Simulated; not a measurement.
# SnO2 (P4_2/mnm): the host for defect calculations

Before any defect goes in: SnO2 (P4_2/mnm) at rest, and how it screens a charge.

Main program and level: unnamed code; plane-wave PAW DFT, PBEsol; relaxation of the host's cell and atoms; PAW set soft_1, in the first sound run; inputs show where later runs differ.

This is a report of a sequence of runs, with most program output left out.

## (1) Set-up

Symmetry: P4_2/mnm, No. 136, tetragonal system. The conventional cell has a = 4.765 Å, b = 4.765 Å, c = 3.207 Å, α = 90.00°, β = 90.00°, γ = 90.00°. Sn has 6 O at 2.06 to 2.07 Å nearest. O has 3 Sn at 2.06 to 2.07 Å nearest. Farther neighbours and most contacts between anions are not listed.

## (2) Host cell relaxation

Lattice and positions are set free, within the symmetry that the program keeps.

File cell/input.yaml:

```yaml
crystal:
  lattice:
    - [4.764818, 0.0, 0.0]
    - [0.0, 4.764818, 0.0]
    - [0.0, 0.0, 3.2074998]
  atoms:
    - { symbol: Sn, position: [0.5, 0.5, 0.5] }
    - { symbol: Sn, position: [0.0, 0.0, 0.0] }
    - { symbol: O, position: [0.1940277, 0.8059723, 0.5] }
    - { symbol: O, position: [0.8059723, 0.1940277, 0.5] }
    - { symbol: O, position: [0.3059723, 0.3059723, 0.0] }
    - { symbol: O, position: [0.6940277, 0.6940277, 0.0] }
basis:
  ecutwfc: 420
  xc_grid: 2
hamiltonian:
  xc: pbesol
  pseudopotentials: { kind: paw, paw: { folder: soft_1 }, xc_functional: pbe }
kpoints:
  mp_grid: { grid: [6, 6, 9] }
scf:
  occupations: { method: fixed }
  max_iter: 100
relax:
  f_tol: 0.005
  max_steps: 60
  cell: {}
output:
  forces: true
  stress: true
checkpoint:
  write: "../cell.run"
  compress: false
  write_wavefunctions: false
  write_every: 100000
```

On the command line:

```console
> dft run input.yaml --threads 32 --pin off --max-ram 84787MiB --backend cuda --events-out ev --progress --plain --runs-dir out --max-vram 78GiB
```

The job ended after 2.8 s (1 × NVIDIA GB200 with 32 threads of Arm Neoverse V2, shared host; peak memory 1 GiB).

Relaxation path:

| step | energy less that of the first step (eV) | largest force component (eV/Å) | pressure (GPa) | volume (Å³) |
| --- | --- | --- | --- | --- |
| 1 | 0.0000 | 0.0259 | 0.51 | 72.82 |
| 2 | 0.0000 | 0.0056 | 0.02 | 72.99 |
| 3 | 0.0000 | 0.0046 | 0.00 | 73.01 |
| 4 | 0.0000 | 0.0027 | 0.00 | 73.01 |
| 5* | -0.0005 | 0.0027 | 0.01 | 73.01 |

Relaxation steps marked * repeat the geometry before them on a plane-wave basis chosen anew for their cell, so energy and pressure can jump there.

Forces are held to the 16 operations that the run works with; a distortion that breaks them can't arise in this run.

| conventional cell, symmetrised | before | after | change |
| --- | --- | --- | --- |
| a (Å) | 4.765 | 4.768 | +0.1 % |
| b (Å) | 4.765 | 4.768 | +0.1 % |
| c (Å) | 3.207 | 3.212 | +0.1 % |
| volume (Å³/atom) | 12.14 | 12.17 | +0.3 % |

The relaxed structure:

```xyz
6
Lattice="4.7678 0.0000 0.0000 0.0000 4.7678 0.0000 0.0000 0.0000 3.2119" Properties=species:S:1:pos:R:3 pbc="T T T"
Sn    2.3839    2.3839    1.6060
Sn    0.0000    0.0000    0.0000
O     0.9237    3.8441    1.6060
O     3.8441    0.9237    1.6060
O     1.4602    1.4602    0.0000
O     3.3076    3.3076    0.0000
```

Numbers from this step:

```yaml
pressure: 0.01068 GPa
```

## (3) Dielectric tensors of the host

The response to a uniform electric field gives the electronic dielectric tensor.

This step: plane-wave PAW DFPT, PBEsol; dielectric tensors, Born charges and zone-centre modes of the host; PAW set soft_1.

File eps/input.yaml:

```yaml
crystal:
  lattice:
    - [4.7678118222, 0.0, 0.0]
    - [0.0, 4.7678118222, 0.0]
    - [0.0, 0.0, 3.2119026566]
  atoms:
    - { symbol: Sn, position: [0.5, 0.5, 0.5] }
    - { symbol: Sn, position: [0.0, 0.0, 0.0] }
    - { symbol: O, position: [0.193727843, 0.806272157, 0.5] }
    - { symbol: O, position: [0.806272157, 0.193727843, 0.5] }
    - { symbol: O, position: [0.306272157, 0.306272157, 0.0] }
    - { symbol: O, position: [0.693727843, 0.693727843, 0.0] }
basis:
  ecutwfc: 420
hamiltonian:
  xc: pbesol
  pseudopotentials: { kind: paw, paw: { folder: soft_1 }, xc_functional: pbe }
kpoints:
  mp_grid: { grid: [5, 5, 7] }
scf:
  occupations: { method: fixed }
  max_iter: 100
phonons:
  method: dfpt
  dielectric: true
  rigid_motions: translations
```

The job ended after 12 s (1 × NVIDIA GB200 with 32 threads; peak memory 1.9 GiB).

Electronic dielectric tensor:

```
4.60 0.00 0.00
0.00 4.60 0.00
0.00 0.00 4.91
```

Static dielectric tensor:

```
13.48  0.00  0.00
 0.00 13.48  0.00
 0.00  0.00 10.42
```

The principal values of the electronic dielectric tensor are 4.60, 4.60 and 4.91. The principal values of the static dielectric tensor are 10.42, 13.48 and 13.48.

## (4) Defect free supercell relaxed in its symmetry

This cell, the one that will hold the defects, is built from the relaxed host. Its coarser k-points can move the atoms a little, so it is relaxed from the symmetric sites, as the reference for the test of stability.

This step: plane-wave PAW DFT, PBEsol; relaxation of the defect-free supercell in its symmetry; PAW set soft_1.

System of this step: SnO2 (P4_2/mnm). The cell holds 216 atoms: 72 Sn and 144 O. Cell: a = 17.246 Å, b = 17.246 Å, c = 13.485 Å, α = 54.1°, β = 54.1°, γ = 71.8°.

File pristine.symmetric/input.yaml:

```yaml
crystal:
  lattice:
    - [0.0, 14.3034354667, 9.6357079698]
    - [14.3034354667, 0.0, 9.6357079698]
    - [9.5356236445, 9.5356236445, 0.0]
  atoms:
    - { symbol: Sn, position: [0.0833333333, 0.0833333333, 0.125] }
    - { symbol: Sn, position: [0.25, 0.25, 0.375] }
    - { symbol: Sn, position: [0.0, 0.0, 0.0] }
    - { symbol: Sn, position: [0.1666666667, 0.1666666667, 0.25] }
    - { symbol: O, position: [0.0187573857, 0.147909281, 0.375] }
    - { symbol: O, position: [0.1854240523, 0.3145759477, 0.125] }
    - { symbol: O, position: [0.147909281, 0.0187573857, 0.375] }
    - { symbol: O, position: [0.3145759477, 0.1854240523, 0.125] }
    - { symbol: O, position: [0.0, 0.0, 0.1531360785] }
    - { symbol: O, position: [0.1666666667, 0.1666666667, 0.4031360785] }
    - { symbol: O, position: [0.0, 0.0, 0.3468639215] }
    - { symbol: O, position: [0.1666666667, 0.1666666667, 0.0968639215] }
    - { symbol: Sn, position: [0.0833333333, 0.0833333333, 0.625] }
    - { symbol: Sn, position: [0.25, 0.25, 0.875] }
    - { symbol: Sn, position: [0.0, 0.0, 0.5] }
    - { symbol: Sn, position: [0.1666666667, 0.1666666667, 0.75] }
    - { symbol: O, position: [0.0187573857, 0.147909281, 0.875] }
    - { symbol: O, position: [0.1854240523, 0.3145759477, 0.625] }
    - { symbol: O, position: [0.147909281, 0.0187573857, 0.875] }
    - { symbol: O, position: [0.3145759477, 0.1854240523, 0.625] }
    - { symbol: O, position: [0.0, 0.0, 0.6531360785] }
    - { symbol: O, position: [0.1666666667, 0.1666666667, 0.9031360785] }
    - { symbol: O, position: [0.0, 0.0, 0.8468639215] }
    - { symbol: O, position: [0.1666666667, 0.1666666667, 0.5968639215] }
    - { symbol: Sn, position: [0.0833333333, 0.4166666667, 0.125] }
    - { symbol: Sn, position: [0.25, 0.5833333333, 0.375] }
    - { symbol: Sn, position: [0.0, 0.3333333333, 0.0] }
    - { symbol: Sn, position: [0.1666666667, 0.5, 0.25] }
    - { symbol: O, position: [0.0187573857, 0.4812426143, 0.375] }
    - { symbol: O, position: [0.1854240523, 0.647909281, 0.125] }
[... 180 atom lines left out ...]
    - { symbol: O, position: [0.8145759477, 0.6854240523, 0.875] }
    - { symbol: O, position: [0.9812426143, 0.852090719, 0.625] }
    - { symbol: O, position: [0.6666666667, 0.6666666667, 0.6531360785] }
    - { symbol: O, position: [0.8333333333, 0.8333333333, 0.9031360785] }
    - { symbol: O, position: [0.6666666667, 0.6666666667, 0.8468639215] }
    - { symbol: O, position: [0.8333333333, 0.8333333333, 0.5968639215] }
basis:
  ecutwfc: 420
  xc_grid: 2
hamiltonian:
  xc: pbesol
  pseudopotentials: { kind: paw, paw: { folder: soft_1 }, xc_functional: pbe }
kpoints:
  mp_grid: { grid: [1, 1, 1] }
scf:
  occupations: { method: fermi_dirac, width: 0.01 }
  max_iter: 100
  lower_state_search: "off"
output:
  forces: true
relax:
  f_tol: 0.015
  max_steps: 60
  escape_saddle: false
checkpoint:
  write: "../pristine.symmetric.run"
  compress: false
  write_wavefunctions: false
  write_every: 100000
```

Elapsed: 3.8 s, on 1 × NVIDIA GB200 with 32 threads; peak memory 1.4 GiB.

Hardly anything moved in the relaxation; the energy changed by under 0.2 meV an atom.

## (5) Defect free supercell relaxed from displaced atoms

This step: plane-wave PAW DFT, PBEsol; relaxation of the defect-free supercell from random displacements, a test of the host's stability; PAW set soft_1.

pristine.rattled/input.yaml, as its differences from pristine.symmetric/input.yaml of step 4:

```diff
@@ -59,6 +59,6 @@
   f_tol: 0.015
-  max_steps: 60
-  escape_saddle: false
+  max_steps: 120
+  random_displacement: { amplitude: 0.06, seed: 6226 }
 checkpoint:
-  write: "../pristine.symmetric.run"
+  write: "../pristine.rattled.run"
   compress: false
```

Wall time 7.1 s (1 × NVIDIA GB200 with 32 threads); peak memory 1.4 GiB.

The steps of the relaxation:

| step | energy less that of the first step (eV) | largest force component (eV/Å) |
| --- | --- | --- |
| 1 | 0.0000 | 3.1200 |
| 2 | -5.5071 | 1.3041 |
| 3 | -6.6445 | 0.0139 |
| 4 | -6.6445 | 0.0138 |

The relaxation ends 31 meV an atom lower than the displaced start, with a largest force component of 0.014 eV/Å.

## (6) Host on a dense mesh

This step: plane-wave PAW DFT, PBEsol; single point of the defect-free host, a test of the k-point sampling; PAW set soft_1.

System of this step: SnO2 (P4_2/mnm). Symmetry: P4_2/mnm, No. 136, tetragonal system. The conventional cell has a = 4.768 Å, b = 4.768 Å, c = 3.212 Å, α = 90.00°, β = 90.00°, γ = 90.00°. Sn has 6 O at 2.07 Å nearest. Nearest to O lie 3 Sn at 2.07 Å. Farther neighbours and most contacts between anions are not listed.

dense/input.yaml, as its differences from eps/input.yaml of step 3:

```diff
@@ -14,2 +14,3 @@
   ecutwfc: 420
+  xc_grid: 2
 hamiltonian:
@@ -18,9 +19,11 @@
 kpoints:
-  mp_grid: { grid: [5, 5, 7] }
+  mp_grid: { grid: [6, 6, 9] }
 scf:
-  occupations: { method: fixed }
+  occupations: { method: fermi_dirac, width: 0.01 }
   max_iter: 100
-phonons:
-  method: dfpt
-  dielectric: true
-  rigid_motions: translations
+  lower_state_search: "off"
+checkpoint:
+  write: "../dense.run"
+  compress: false
+  write_wavefunctions: false
+  write_every: 100000
```

The job ended after 1.2 s (1 × NVIDIA GB200 with 32 threads; peak memory 1 GiB; 2.5 s of CPU time).

## (7) Defect free supercell at the zone centre

The supercell is run at the zone centre, to see how far that sampling misses the dense mesh.

System of this step: SnO2 (P4_2/mnm). The cell holds 216 atoms: 72 Sn and 144 O. Its edges and angles: a = 17.246 Å, b = 17.246 Å, c = 13.485 Å, α = 54.1°, β = 54.1°, γ = 71.8°.

pristine.sampling_gamma/input.yaml, as its differences from pristine.rattled/input.yaml of step 5:

```diff
@@ -55,10 +55,4 @@
   lower_state_search: "off"
-output:
-  forces: true
-relax:
-  f_tol: 0.015
-  max_steps: 120
-  random_displacement: { amplitude: 0.06, seed: 6226 }
 checkpoint:
-  write: "../pristine.rattled.run"
+  write: "../pristine.sampling_gamma.run"
   compress: false
```

It took 2.5 s on 1 × NVIDIA GB200 with 32 threads; peak memory 1.4 GiB.

## (8) What came out

- primitive cell vectors, lengths: 4.768, 4.768, 3.212 Å
- electronic dielectric constant: principal values (4.60, 4.60, 4.91)
- static dielectric constant: principal values (10.42, 13.48, 13.48)
- gap on the k-mesh of the response run (PBEsol): 0.92 eV
- supercell relaxed in its symmetry less the displaced and relaxed one: -0.001 eV
- energy an atom at the zone centre alone less that on the dense mesh: 0.002 eV

Step 5: The energy fell by 6.645 eV from the randomly displaced start; the atoms end within 0.005 Å of the sites as typed, once the mean shift is taken out. The displaced cell ends within 0.01 eV of the symmetric one relaxed in its symmetry, so no lower structure shows in this supercell. The k-mesh can miss the band edges, so this gap is an upper bound at this level. All at zero temperature.

[Logs are printed without paths, hosts, clocks, repeated set-up lines and the standing remarks that a program may print on its own settings, such as how far it seeks lower states.]

[Hosts, paths, dates, database ids (printed as entryN), source tags and the programs' standing remarks are cut or masked in the printed files.]

[Runs of the host that timed out are not shown.]

[For some hosts the program warned that the k-mesh of the response run may be too coarse for force constants and the static dielectric constant; such warnings are not always shown.]

[The program warned that the k-mesh of a response run behind this text may be too coarse: force constants, and the static dielectric constant and all else formed from them, are not shown converged.]
